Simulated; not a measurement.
# Simulated XPS, UPS and emission spectra of LaScO3, part 4 of 4

What would valence photoemission of LaScO3 look like, and what sets its shape? Spin–orbit coupling is left out of the bands throughout.

DFT, PBE, plane-wave PAW, default files, scalar-relativistic (the session's first sound run).

So far, gap on the path (eV): step 2 (the base run, PBE) 3.95; step 3 (with a Hubbard U, PBE+U) 4.24; step 4 (with r²SCAN, r2SCAN) 4.51; step 5 (with RPBE) 3.98.

## Step 6: Another try

In this try the input is made faulty on purpose, to show what that does.

This step: DFT, PBE, plane-wave PAW, default files, scalar-relativistic; changed: crystal.lattice = [[3.06430525, 0.0, 0.0], [0.0, 4.28342323, 0.0], [0.0, 0.0, 3.00588411]], scf.max_iter = 50.

The cell differs from the one that the last finished run ended in (a 5.791 → 3.064 Å, b 8.095 → 4.283 Å, c 5.680 → 3.006 Å).

The input, input.yaml:

```yaml
crystal:
  lattice:
    - [3.06430525, 0.0, 0.0]
    - [0.0, 4.28342323, 0.0]
    - [0.0, 0.0, 3.00588411]
  atoms:
    - { symbol: La, position: [0.4572, 0.25, 0.49] }
    - { symbol: La, position: [0.5428, 0.75, 0.51] }
    - { symbol: La, position: [0.0428, 0.75, 0.99] }
    - { symbol: La, position: [0.9572, 0.25, 0.01] }
    - { symbol: Sc, position: [0.0, 0.5, 0.5] }
    - { symbol: Sc, position: [0.0, 0.0, 0.5] }
    - { symbol: Sc, position: [0.5, 0.5, 0.0] }
    - { symbol: Sc, position: [0.5, 0.0, 0.0] }
    - { symbol: O, position: [0.0277, 0.25, 0.5968] }
    - { symbol: O, position: [0.9723, 0.75, 0.4032] }
    - { symbol: O, position: [0.4723, 0.75, 0.0968] }
    - { symbol: O, position: [0.5277, 0.25, 0.9032] }
    - { symbol: O, position: [0.2042, 0.4479, 0.2073] }
    - { symbol: O, position: [0.7958, 0.9479, 0.7927] }
    - { symbol: O, position: [0.2958, 0.5521, 0.7073] }
    - { symbol: O, position: [0.7042, 0.0521, 0.2927] }
    - { symbol: O, position: [0.7958, 0.5521, 0.7927] }
    - { symbol: O, position: [0.2042, 0.0521, 0.2073] }
    - { symbol: O, position: [0.7042, 0.4479, 0.2927] }
    - { symbol: O, position: [0.2958, 0.9479, 0.7073] }
kpoints:
  mp_grid: { grid: [4, 4, 4] }
scf:
  occupations: { method: fermi_dirac, width: 0.02 }
  n_extra_bands: 40
  max_iter: 50
hamiltonian:
  xc: pbe
  pseudopotentials: { kind: paw }
output:
  forces: true
  stress: true
  dos:
    projected:
      site_lists:
        La1: [0, 1, 2, 3]
        Sc5: [4, 5, 6, 7]
        O9: [8, 9, 10, 11]
        O13: [12, 13, 14, 15, 16, 17, 18, 19]
    de: 0.05
    e_range: [-36, 12]
    nscf_kmesh: { grid: [6, 6, 8] }
```

Run with:

```console
> dft run input.yaml --threads 4 --pin off --max-ram 8192MiB --backend cpu --events-out ev --progress --plain --runs-dir out
```

Numbers of over 12 decimals in the logs are rounded to 6 here.

The program printed:

```text
[...]
Crystal: 20 atoms, lattice volume = 39.454 Å³
Basis set: ecut = 420 eV, 775 PW (Γ), exchange–correlation on 48×60×48 points (8 copies of the dense FFT grid, shifted against one another)
Bands: 120, of which v1, the nominal top of the filled ones, is band 80 counted from 1 (79 counted from 0)
Symmetry: 8 space group operations
[...]
k-points: 27 of 64
[...]
SCF iter   1: F=—  HF=-42407.305736 eV  |F-HF|=—  |Δ(HF+E_count)|=         —  Δρ=6.29e0  dr2=1.09e4  ethr=1.77e-3  ⟨swp⟩=9.0  Hψ=20851  notcnv=0  defer=690
[...]
SCF iter  15: F=-38744.465784 eV  HF=-38744.465784 eV  |F-HF|=5.40e-8  |Δ(HF+E_count)|=   6.93e-7  Δρ=1.46e-5  dr2=5.28e-8  ethr=6.25e-11  ⟨swp⟩=52.7  Hψ=64958  notcnv=0
SCF 1 converged in 15 iterations: F = -38744.465784 eV  dr2 = 5.28e-8
[...]
SCF converged after 15 iterations
Free energy (F): -38744.465784 eV
[...]
Internal energy: -38744.458531 eV  (E = F + TS)
E sigma→0 (E₀):  -38744.462158 eV
Entropy (-TS):   -0.007253 eV (-0.363 meV/atom)
Fermi energy:    89.786930 eV
[...]
--- Forces (eV/Å), atoms counted from 1 ---
  atom   1  La     1.51976936     0.00000000    11.24947360
  atom   2  La    -1.51976936     0.00000000   -11.24947360
  atom   3  La    -1.51976936     0.00000000    11.24947360
  atom   4  La     1.51976936     0.00000000   -11.24947360
  atom   5  Sc     0.00000000     0.00000000     0.00000000
  atom   6  Sc     0.00000000    -0.00000000     0.00000000
  atom   7  Sc     0.00000000     0.00000000     0.00000000
  atom   8  Sc     0.00000000    -0.00000000     0.00000000
  atom   9  O    -18.27311309     0.00000000   -22.90943547
  atom  10  O     18.27311309     0.00000000    22.90943547
  atom  11  O     18.27311309     0.00000000   -22.90943547
  atom  12  O    -18.27311309     0.00000000    22.90943547
  atom  13  O     17.36491060    22.37895549    -6.03936932
  atom  14  O    -17.36491060    22.37895549     6.03936932
  atom  15  O    -17.36491060   -22.37895549    -6.03936932
  atom  16  O     17.36491060   -22.37895549     6.03936932
  atom  17  O    -17.36491060   -22.37895549     6.03936932
  atom  18  O     17.36491060   -22.37895549    -6.03936932
  atom  19  O     17.36491060    22.37895549     6.03936932
  atom  20  O    -17.36491060    22.37895549    -6.03936932
  max |Σ_I F_I| component: 1.07e-14 eV/Å
--- Stress (GPa, compression-positive) ---
    10962.828242       0.000000       0.000000
        0.000000   10660.961037       0.000000
        0.000000       0.000000   11417.430919
  P = ⅓ Tr σ = 11013.7401 GPa (110137.401 kbar)
--- Band table (eV; the first three rows and the last of 27) ---
  k-point 0: bands = [... 76 lower, 86.4272, 87.0978, 88.1277, 89.2528, 89.8181, 90.3545, 90.3833, 90.9292, ... 36 higher]
  k-point 1: bands = [... 76 lower, 86.9348, 87.6958, 88.0776, 89.9499, 90.3480, 91.2522, 91.4791, 91.8811, ... 36 higher]
  k-point 2: bands = [... 76 lower, 88.0834, 88.0834, 88.9141, 88.9141, 90.4667, 90.4667, 91.6043, 91.6043, ... 36 higher]
  k-point 26: bands = [... 76 lower, 89.3895, 89.3895, 89.3895, 89.3895, 91.4490, 91.4490, 91.4490, 91.4490, ... 36 higher]
```

Elapsed: 26 s, on 4 threads of Arm Neoverse V2, shared host; peak memory 0.69 GiB; 1.7 min of CPU time.

Residual by cycle:

cycle, log10 residual and a bar from the least value:
```
        1        4.0 ##############################
        2        4.0 ##############################
        4        2.1 #########################
        5        1.5 #######################
        6        2.3 #########################
        7        1.8 ########################
        9       -1.2 ################
       10       -2.7 ############
       11       -1.8 ##############
       12       -2.9 ############
       14       -6.6 ##
       15       -7.3
```

The run finished. A setting was moved off its sound value on purpose, so it serves as a test and not as the result.

The fault put into the input: a lattice far too small (crystal.lattice).

The two runs compared:

| quantity | this run | sound run | difference |
| --- | --- | --- | --- |
| free energy (eV) | -38744.47 | -40393.42 | 1649 |
| energy at zero smearing (eV) | -38744.46 | -40393.42 | 1649 |
| Fermi energy (eV) | 89.787 | 11.966 | 77.8 |
| pressure (GPa) | 11013.74 | 2.3931 | 11011 |
| share of occupied states in no projected shell (of the occupied states in the window) | 0.0197 | 0.0026 | 0.0171 |

One result that differs is the pressure, 11014 GPa against 2.39 GPa.

## Step 7: Summary of results

```json
{
 "least gap on the mesh and the path": "3.95 eV",
 "strongest listed peak within 13 eV of the zero, at 1486.7 eV": "2.1 eV binding, mostly La 5d",
 "strongest listed peak within 13 eV of the zero, at 21.2 eV": "2.1 eV binding, mostly O 2p",
 "Sc 3d centre of the filled part": "-4.82 eV (1.6 states an atom)",
 "PBE (80 s on 4 threads)": "gap 3.95 eV, highest Al Kα peak within 13 eV at 2.1 eV (La 5d)",
 "+U (99 s on 4 threads)": "gap 4.24 eV, highest Al Kα peak within 13 eV at 2.1 eV (La 5d)",
 "r²SCAN (2.2 min on 4 threads)": "gap 4.51 eV, highest Al Kα peak within 13 eV at 2.1 eV (La 5d)",
 "RPBE (78 s on 4 threads)": "gap 3.98 eV, highest Al Kα peak within 13 eV at 2.1 eV (La 5d)"
}
```

LaScO3 is an insulator or semiconductor at the base level (gap 3.95 eV), and its valence spectrum changes with photon energy as the shells' cross sections do. At 21.2 eV the valence spectrum has its highest listed peaks within 10.8 eV at 0.6 eV (O 2p) and 2.1 eV (O 2p). The shell named is the one with most of the intensity, cross sections included, not always the one with most states there. In the main run, from 1486.7 eV towards hard X-rays the La 5s share grows by 21 points, as its cross section falls more slowly with photon energy than those of the shells it gains on. With Hubbard U added, the gap on the path moves from 3.95 to 4.24 eV. With r²SCAN, the gap on the path moves from 3.95 to 4.51 eV. With RPBE, the gap on the path moves from 3.95 to 3.98 eV. At 21.2 eV the area is led by O 2p (85 %), at 9251.7 eV by La 5p (50 %), a shell that the model's window at 21.2 eV leaves out. These are Kohn–Sham levels; self-energy shifts and satellites are missing. Each run has its own recipe for the spectra (widths, photon energies, in some runs the light), so peak heights and places can differ between runs for that reason too. Semilocal Kohn–Sham gaps are too small as a rule. Spin–orbit coupling is left out, which matters for the heavy atoms here.

[Logs are printed without paths, hosts, clocks, repeated set-up lines and the standing remarks that a program may print on its own settings, such as how far it seeks lower states.]

[Hosts, paths, dates, database ids (printed as entryN), source tags and the programs' standing remarks are cut or masked in the printed files.]

[Maps of the electrostatic potential energy from the program leave out the sawtooth potential of an applied field or a dipole correction, so their vacuum need not be flat; work functions include it.]

[Peak lists hold at most the 14 tallest peaks of each spectrum; further lines can be left out.]
